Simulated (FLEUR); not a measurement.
# Mn3ZnC: which magnetic order is lowest

A self-consistent run ends on one state, which hangs on the start. Several orders of Mn3ZnC are started in FLEUR and their energies compared.

Method: LDA (VWN); all-electron FLAPW, Dirac cores, scalar-relativistic bands, in FLEUR MaX-R8.1.

### 1. The structure

It takes space group Pm-3m (No. 221, cubic). The conventional cell has a = 3.876 Å, b = 3.876 Å, c = 3.876 Å, α = 90.00°, β = 90.00°, γ = 90.00°. Nearest to Mn lie 2 C at 1.94 Å and 8 Mn at 2.74 Å and 4 Zn at 2.74 Å. Zn has 12 Mn at 2.74 Å nearest. Nearest to C lie 6 Mn at 1.94 Å. Farther neighbours are not listed.

As a file:

```cif
data_structure
_symmetry_space_group_name_H-M 'Pm-3m'
_symmetry_Int_Tables_number 221
_cell_length_a 3.8755
_cell_length_b 3.8755
_cell_length_c 3.8755
_cell_angle_alpha 90.000
_cell_angle_beta 90.000
_cell_angle_gamma 90.000
_cell_volume 58.21
loop_
_atom_site_label
_atom_site_type_symbol
_atom_site_symmetry_multiplicity
_atom_site_Wyckoff_symbol
_atom_site_fract_x
_atom_site_fract_y
_atom_site_fract_z
_atom_site_occupancy
Mn1 Mn 3 c 0.00000 0.50000 0.50000 1
Zn1 Zn 1 a 0.00000 0.00000 0.00000 1
C1 C 1 b 0.50000 0.50000 0.50000 1
```

The cell comes from a database of computed structures and need not be the stable phase.

### 2. Run 1 (ferro +++)

The parallel start is the test of whether parallel moments hold.

inpgen writes inp.xml from crystal.txt; cutoffs, mixing, functional, smearing and local orbitals are then set in the file. The k list default-1 (kpts.xml, not shown) is a Γ-centred 8×8×8 mesh; where the ranks do not divide the number of points, some are split in two of half the weight.

inp.xml reads:

```
<?xml version="1.0" encoding="UTF-8" standalone="no"?>
<fleurInput fleurInputVersion="0.39">
   <comment>
      Mn3ZnC
   </comment>
   <calculationSetup>
      <cutoffs Kmax="4.4" Gmax="13.2" GmaxXC="13.2" numbands="0"/>
      <scfLoop itmax="90" minDistance="0.00002" maxIterBroyd="15" imix="Anderson" alpha="0.05" precondParam="0.0" spinf="2.0" sdNocoIR="T"/>
      <coreElectrons ctail="T" frcor="F" kcrel="0" coretail_lmax="0"/>
      <xcFunctional name="vwn" relativisticCorrections="F"/>
      <magnetism jspins="2"/>
      <soc l_soc="F" theta="0.0" phi="0.0" spav="F"/>
      <expertModes spex="0" secvar="F"/>
      <geometryOptimization l_f="F" forcealpha="1.0" forcemix="BFGS" epsdisp="0.00001" epsforce="0.00001"/>
      <ldaU l_linMix="F" mixParam="0.05" spinf="1.0"/>
   </calculationSetup>
   <cell>
      <bzIntegration valenceElectrons="61.0" mode="hist" fermiSmearingEnergy="0.00110248">
         <kPointListSelection listName="default-1"/>
         <xi:include xmlns:xi="http://www.w3.org/2001/XInclude" href="kpts.xml"> </xi:include>
      </bzIntegration>
      <xi:include xmlns:xi="http://www.w3.org/2001/XInclude" href="sym.xml"> </xi:include>
      <bulkLattice scale="1.0">
         <bravaisMatrix>
            <row-1>    7.3237035157539099     0.0000000000000000     0.0000000000000000</row-1>
            <row-2>    0.0000000000000000     7.3237035157539099     0.0000000000000000</row-2>
            <row-3>    0.0000000000000000     0.0000000000000000     7.3237035157539099</row-3>
         </bravaisMatrix>
      </bulkLattice>
   </cell>
   <atomSpecies>
      <species name="Manganese 3.501" element="Mn" atomicNumber="25">
         <mtSphere radius="2.28" gridPoints="753" logIncrement="0.016"/>
         <atomicCutoffs lmax="8" lnonsphr="6"/>
         <electronConfig flipSpins="F">
            <coreConfig>(1s1/2) (2s1/2) (2p1/2) (2p3/2)</coreConfig>
            <valenceConfig>(3s1/2) (3p1/2) (3p3/2) (4s1/2) (3d3/2) (3d5/2)</valenceConfig>
            <stateOccupation state="(3d3/2)" spinUp="1.2505" spinDown="0.7495"/>
            <stateOccupation state="(3d5/2)" spinUp="3.0" spinDown="0.0"/>
         </electronConfig>
         <energyParameters s="4" p="4" d="3" f="4"/>
         <lo type="SCLO" l="0" n="3" eDeriv="0"/>
         <lo type="SCLO" l="1" n="3" eDeriv="0"/>
      </species>
      <species name="Zinc (Zn)" element="Zn" atomicNumber="30">
         <mtSphere radius="2.77" gridPoints="915" logIncrement="0.014"/>
         <atomicCutoffs lmax="10" lnonsphr="8"/>
         <electronConfig flipSpins="F">
            <coreConfig>(1s1/2) (2s1/2) (2p1/2) (2p3/2) (3s1/2) (3p1/2) (3p3/2)</coreConfig>
            <valenceConfig>(4s1/2) (3d3/2) (3d5/2)</valenceConfig>
         </electronConfig>
         <energyParameters s="4" p="4" d="3" f="4"/>
      </species>
      <species name="Carbon (C)" element="C" atomicNumber="6">
         <mtSphere radius="1.29" gridPoints="427" logIncrement="0.024"/>
         <atomicCutoffs lmax="6" lnonsphr="4"/>
         <electronConfig flipSpins="F">
            <coreConfig>(1s1/2)</coreConfig>
            <valenceConfig>(2s1/2) (2p1/2) (2p3/2)</valenceConfig>
            <stateOccupation state="(2p1/2)" spinUp="0.333333" spinDown="0.333333"/>
            <stateOccupation state="(2p3/2)" spinUp="0.666667" spinDown="0.666667"/>
         </electronConfig>
         <energyParameters s="2" p="2" d="3" f="4"/>
      </species>
   </atomSpecies>
   <atomGroups>
      <atomGroup species="Manganese 3.501">
         <relPos label="                   1">.0000000000 1.000/2.000 1.000/2.000</relPos>
         <relPos label="                   2">1.000/2.000 1.000/2.000 .0000000000</relPos>
         <relPos label="                   3">1.000/2.000 .0000000000 1.000/2.000</relPos>
         <force calculate="T" relaxXYZ="TTT"/>
      </atomGroup>
      <atomGroup species="Zinc (Zn)">
         <relPos label="                   4">.0000000000 .0000000000 .0000000000</relPos>
         <force calculate="T" relaxXYZ="TTT"/>
      </atomGroup>
      <atomGroup species="Carbon (C)">
         <relPos label="                   5">1.000/2.000 1.000/2.000 1.000/2.000</relPos>
         <force calculate="T" relaxXYZ="TTT"/>
      </atomGroup>
   </atomGroups>
   <output dos="F" band="F" slice="F">
      <bandDOS minEnergy="-.5*Htr" maxEnergy="0.5*Htr" sigma="0.015" storeEVData="T"/>
      <plotting iplot="0" polar="F">
         <plot TwoD="T" vec1="  1.0  0.0  0.0" vec2="  0.0  1.0  0.0" vec3="  0.0  0.0  1.0" zero="  0.0  0.0  0.0" file="plot"/>
      </plotting>
      <moessbauerParams electricFieldGradient="F" isomerShift="F" coreHyperfine="F" valenceHyperfine="F"/>
   </output>
</fleurInput>
```

crystal.txt reads:

```
Mn3ZnC
&input film=F cartesian=F /
3.87553700000  0.00000000000  0.00000000000
0.00000000000  3.87553700000  0.00000000000
0.00000000000  0.00000000000  3.87553700000
1.8897261246
1.0 1.0 1.0

5
25 0.00000000000  0.50000000000  0.50000000000 : 3.501
25 0.50000000000  0.50000000000  0.00000000000 : 3.501
25 0.50000000000  0.00000000000  0.50000000000 : 3.501
30 0.00000000000  0.00000000000  0.00000000000
6 0.50000000000  0.50000000000  0.50000000000

&kpt div1=8 div2=8 div3=8 gamma=T /
```

On the command line:

```bash
$ OMP_NUM_THREADS=1 inpgen -f crystal.txt > inpgen.log  # inp.xml is then edited as shown
$ OMP_NUM_THREADS=1 mpirun -n 4 fleur_MPI > fleur.log
```

Log:

```text
Welcome to FLEUR        (www.flapw.de)
      MaX-Release 8.1          (www.max-centre.eu)

 ========== k-point set info ==========
 Selected k-point list: default-1
 k-point list type: mesh
 0 x 0 x 0
 Number of k points: 36

 ------------Calculation Setup---------------------------
 Number of MPI-tasks      :            4
 Number of PE/node        :            4
 Number of OMP-threads    :            1
 k-points in parallel     :            4
 pe's per k-point         :            1
 No of k-point loops      :            9
 Eigenvalue solver        :       lapack
 Number of basis functions:          617
 Approximate size of matrices (H+S) per k-point:         0.006 GB
 --------------------------------------------------------
 Iteration:     1   Distance:      26.38299142 me/bohr^3
 Iteration:     2   Distance:      20.50958180 me/bohr^3
 Iteration:     3   Distance:      14.20546117 me/bohr^3
 Iteration:     4   Distance:      14.75871383 me/bohr^3
 Iteration:     5   Distance:      13.42946119 me/bohr^3
 Iteration:     6   Distance:       5.47427091 me/bohr^3
 Iteration:     7   Distance:       4.91117945 me/bohr^3
 Iteration:     8   Distance:       4.22871304 me/bohr^3
 Iteration:     9   Distance:       3.14874977 me/bohr^3
 Iteration:    10   Distance:       2.28378450 me/bohr^3
 Iteration:    11   Distance:       0.95336109 me/bohr^3
 Iteration:    12   Distance:       1.14453648 me/bohr^3
 Iteration:    13   Distance:       0.32110688 me/bohr^3
 Iteration:    14   Distance:       0.23686407 me/bohr^3
 Iteration:    15   Distance:       0.11311902 me/bohr^3
 Iteration:    16   Distance:       0.10994959 me/bohr^3
 Iteration:    17   Distance:       0.04769287 me/bohr^3
 Iteration:    18   Distance:       0.01835026 me/bohr^3
 Iteration:    19   Distance:       0.01407781 me/bohr^3
 Iteration:    20   Distance:       0.03711250 me/bohr^3
 Iteration:    21   Distance:       0.01256299 me/bohr^3
 Iteration:    22   Distance:       0.00539419 me/bohr^3
 Iteration:    23   Distance:       0.00522078 me/bohr^3
 Iteration:    24   Distance:       0.00157087 me/bohr^3
 Iteration:    25   Distance:       0.00107988 me/bohr^3
 Iteration:    26   Distance:       0.00047587 me/bohr^3
 Iteration:    27   Distance:       0.00012610 me/bohr^3
 Iteration:    28   Distance:       0.00001560 me/bohr^3

 ********************************************************************
 Run finished successfully
 Stop message:
   all done
 ********************************************************************

--- out.xml (last complete iteration) ---
<iteration numberForCurrentRun="   28" overallNumber="   28">
         [... left out ...]
         <bandgap value="0.0138463786" units="eV"/>
         <sumValenceSingleParticleEnergies value="-31.0041789865" units="Htr"/>
         <FermiEnergy value="0.3868079978" units="Htr"/>
         <valenceDensity>
            <mtCharges spin="1">
               <mtCharge atomType="1" total="8.0442237" s="1.1513683" p="3.1820744" d="3.6864162" f="0.0185936"/>
               <mtCharge atomType="2" total="5.9303726" s="0.4336958" p="0.4351315" d="5.0134155" f="0.0329202"/>
               <mtCharge atomType="3" total="0.8587203" s="0.3117162" p="0.5369850" d="0.0090280" f="0.0008717"/>
            </mtCharges>
            <mtCharges spin="2">
               <mtCharge atomType="1" total="5.7658663" s="1.1463676" p="3.1784129" d="1.4166158" f="0.0185827"/>
               <mtCharge atomType="2" total="6.0030275" s="0.4795307" p="0.5377591" d="4.9607127" f="0.0181287"/>
               <mtCharge atomType="3" total="0.9630536" s="0.3250184" p="0.6312203" d="0.0063330" f="0.0004281"/>
            </mtCharges>
            <spinDependentCharge spin="1" total="33.8831818" interstitial="2.9614179" mtSpheres="30.9217639"/>
            <spinDependentCharge spin="2" total="27.1168182" interstitial="2.8531381" mtSpheres="24.2636801"/>
            <totalCharge value="61.0000000000"/>
         </valenceDensity>
         [... left out ...]
         <allElectronCharges>
            <spinDependentCharge spin="1" total="58.8831818" interstitial="2.9616986" mtSpheres="55.9214832"/>
            <spinDependentCharge spin="2" total="52.1168182" interstitial="2.8534207" mtSpheres="49.2633975"/>
            <totalCharge value="110.9999999826"/>
         </allElectronCharges>
         <magneticMomentsInMTSpheres units="muBohr">
            <globalMagMoment atomType="1" vec="0.00000   0.00000   2.27836"/>
            <localMagMoment atomType="1" vec="0.00000   0.00000   2.27836"/>
            <globalMagMoment atomType="2" vec="0.00000   0.00000  -0.07265"/>
            <localMagMoment atomType="2" vec="0.00000   0.00000  -0.07265"/>
            <globalMagMoment atomType="3" vec="0.00000   0.00000  -0.10433"/>
            <localMagMoment atomType="3" vec="0.00000   0.00000  -0.10433"/>
         </magneticMomentsInMTSpheres>
         <moessbauerParams unitsHFF="kG" unitsIS="e/bohr^3" unitsEFG="Htr/bohr^2">
         </moessbauerParams>
         <totalEnergy value="    -5300.9297291545" units="Htr">
            <sumOfEigenvalues value="    -3047.7016166363">
               <coreElectrons value="-3016.6974376498"/>
               <valenceElectrons value="-31.0041789865"/>
            </sumOfEigenvalues>
            <densityCoulombPotentialIntegral value="-8125.2245517778"/>
            <densityEffectivePotentialIntegral value="-8422.4397573056"/>
            <chargeDenXCDenIntegral value="-224.5586559855"/>
            <FockExchangeEnergyValence value="0.0000000000"/>
            <FockExchangeEnergyCore value="0.0000000000"/>
            <atomTypeDependentContributions atomType="1">
               <electronNucleiInteractionDifferentMTs value="4138.2652821912"/>
               <MadelungTerm value="-32.1311463002"/>
            </atomTypeDependentContributions>
            <atomTypeDependentContributions atomType="2">
               <electronNucleiInteractionDifferentMTs value="2165.5070237216"/>
               <MadelungTerm value="-6.8988834358"/>
            </atomTypeDependentContributions>
            <atomTypeDependentContributions atomType="3">
               <electronNucleiInteractionDifferentMTs value="40.8225482982"/>
               <MadelungTerm value="-4.8720540024"/>
            </atomTypeDependentContributions>
            <tkbTimesEntropy value="0.0003776790"/>
            <freeEnergy value="-5300.9301068335"/>
            <extrapolationTo0K value="-5300.9299179940"/>
         </totalEnergy>
         <densityConvergence units="me/bohr^3">
            <chargeDensity spin="1" distance="0.0000101465"/>
            <chargeDensity spin="2" distance="0.0000080353"/>
            <overallChargeDensity distance="0.0000095759"/>
            <spinDensity distance="0.0000155993"/>
         </densityConvergence>
      </iteration>
```

Run time: 72 s. Hardware: 4 MPI ranks of AMD EPYC 7R32 (Zen 2), shared host; peak memory 0.34 GiB; 4.8 min of CPU time.

Spin moment in the muffin-tin sphere by atom:

```
atom  spin moment in the muffin-tin sphere (μB)
 Mn1                                       2.28
 Mn2                                       2.28
 Mn3                                       2.28
 Zn4                                      -0.07
  C5                                      -0.10
```

This step gave:

| Item | Value |
| --- | --- |
| free energy | -144245.6566 eV |
| program's band gap on this mesh (in a metal only a level spacing) | 0.01385 eV |
| magnetization | 6.766 μB |
| final state | ferromagnetic, with opposed induced moments |

After 28 cycles the largest moment stands at 2.28 μB.

### 3. Start 2: ferri ++-

An opposed order shows whether neighbours prefer unlike signs.

inp.xml: that of step 2 with these lines changed.

```diff
@@ -44,2 +44,15 @@
       </species>
+      <species name="Manganese -3.501" element="Mn" atomicNumber="25">
+         <mtSphere radius="2.28" gridPoints="753" logIncrement="0.016"/>
+         <atomicCutoffs lmax="8" lnonsphr="6"/>
+         <electronConfig flipSpins="F">
+            <coreConfig>(1s1/2) (2s1/2) (2p1/2) (2p3/2)</coreConfig>
+            <valenceConfig>(3s1/2) (3p1/2) (3p3/2) (4s1/2) (3d3/2) (3d5/2)</valenceConfig>
+            <stateOccupation state="(3d3/2)" spinUp="0.7495" spinDown="1.2505"/>
+            <stateOccupation state="(3d5/2)" spinUp="0.0" spinDown="3.0"/>
+         </electronConfig>
+         <energyParameters s="4" p="4" d="3" f="4"/>
+         <lo type="SCLO" l="0" n="3" eDeriv="0"/>
+         <lo type="SCLO" l="1" n="3" eDeriv="0"/>
+      </species>
       <species name="Zinc (Zn)" element="Zn" atomicNumber="30">
@@ -69,2 +82,5 @@
          <relPos label="                   2">1.000/2.000 1.000/2.000 .0000000000</relPos>
+         <force calculate="T" relaxXYZ="TTT"/>
+      </atomGroup>
+      <atomGroup species="Manganese -3.501">
          <relPos label="                   3">1.000/2.000 .0000000000 1.000/2.000</relPos>
```

crystal.txt: that of step 2 with these lines changed.

```diff
@@ -11,3 +11,3 @@
 25 0.50000000000  0.50000000000  0.00000000000 : 3.501
-25 0.50000000000  0.00000000000  0.50000000000 : 3.501
+25 0.50000000000  0.00000000000  0.50000000000 : -3.501
 30 0.00000000000  0.00000000000  0.00000000000
```

Log:

```text
[banner, memory and clock lines left out]
Welcome to FLEUR        (www.flapw.de)
      MaX-Release 8.1          (www.max-centre.eu)

 ========== k-point set info ==========
 Selected k-point list: default-1
 k-point list type: mesh
 0 x 0 x 0
 Number of k points: 76

 [... set-up left out ...]
 Iteration:     1   Distance:      27.02346676 me/bohr^3
 Iteration:     2   Distance:      21.54044302 me/bohr^3
 Iteration:     3   Distance:      13.98638147 me/bohr^3
 Iteration:     4   Distance:      13.53752259 me/bohr^3
 Iteration:     5   Distance:      12.91577066 me/bohr^3
 Iteration:     6   Distance:       9.87811406 me/bohr^3
 Iteration:     7   Distance:       9.36158833 me/bohr^3
 Iteration:     8   Distance:       7.55364206 me/bohr^3
[... lines left out ...]
[... 70 iterations left out ...]
[... lines left out ...]
 Iteration:    85   Distance:       0.69982772 me/bohr^3
 Iteration:    86   Distance:       0.67734877 me/bohr^3
 Iteration:    87   Distance:       0.66690527 me/bohr^3
 Iteration:    88   Distance:       0.55823488 me/bohr^3
 Iteration:    89   Distance:       0.53976502 me/bohr^3
 Iteration:    90   Distance:       0.55014546 me/bohr^3

 ********************************************************************
 Run finished successfully
 Stop message:
   all done
 ********************************************************************

--- out.xml (last complete iteration) ---
<iteration numberForCurrentRun="   90" overallNumber="   90">
         [... left out ...]
         <bandgap value="0.0009917820" units="eV"/>
         <sumValenceSingleParticleEnergies value="-31.1448332085" units="Htr"/>
         <FermiEnergy value="0.3839217857" units="Htr"/>
         [... left out ...]
         <magneticMomentsInMTSpheres units="muBohr">
            <globalMagMoment atomType="1" vec="0.00000   0.00000   1.67454"/>
            <globalMagMoment atomType="2" vec="0.00000   0.00000  -1.99982"/>
            <globalMagMoment atomType="3" vec="0.00000   0.00000  -0.01777"/>
            <globalMagMoment atomType="4" vec="0.00000   0.00000  -0.02300"/>
         </magneticMomentsInMTSpheres>
         [... left out ...]
         <totalEnergy value="    -5300.9222011054" units="Htr">
            <sumOfEigenvalues value="    -3048.1016134838">
               <coreElectrons value="-3016.9567802753"/>
               <valenceElectrons value="-31.1448332085"/>
            </sumOfEigenvalues>
         [... left out ...]
            <freeEnergy value="-5300.9229913351"/>
            <extrapolationTo0K value="-5300.9225962203"/>
         </totalEnergy>
         <densityConvergence units="me/bohr^3">
            <chargeDensity spin="1" distance="0.2820821025"/>
            <chargeDensity spin="2" distance="0.2774108444"/>
            <overallChargeDensity distance="0.1019517139"/>
            <spinDensity distance="0.5501454593"/>
         </densityConvergence>
      </iteration>
```

Elapsed: 7.8 min, on 4 MPI ranks; peak memory 0.41 GiB.

The run stopped without converging, so none of its numbers is a property of the system.

After 90 cycles the density distance stands at 0.55 me/bohr³, above the threshold of 2e-05.

(Part 1 of 2 ends here.)

[Logs and program files are shortened in this print: banners, set-up blocks, solver, clock and traceback lines can be left out without a mark of their own.]

[Logs are printed without paths, hosts, clocks, repeated set-up lines and the standing remarks that a program may print on its own settings, such as how far it seeks lower states.]

[Hosts, paths, dates, database ids (printed as entryN), source tags and the programs' standing remarks are cut or masked in the printed files.]

[Where a cell is said to come from a database of computed structures, the database is the Materials Project.]
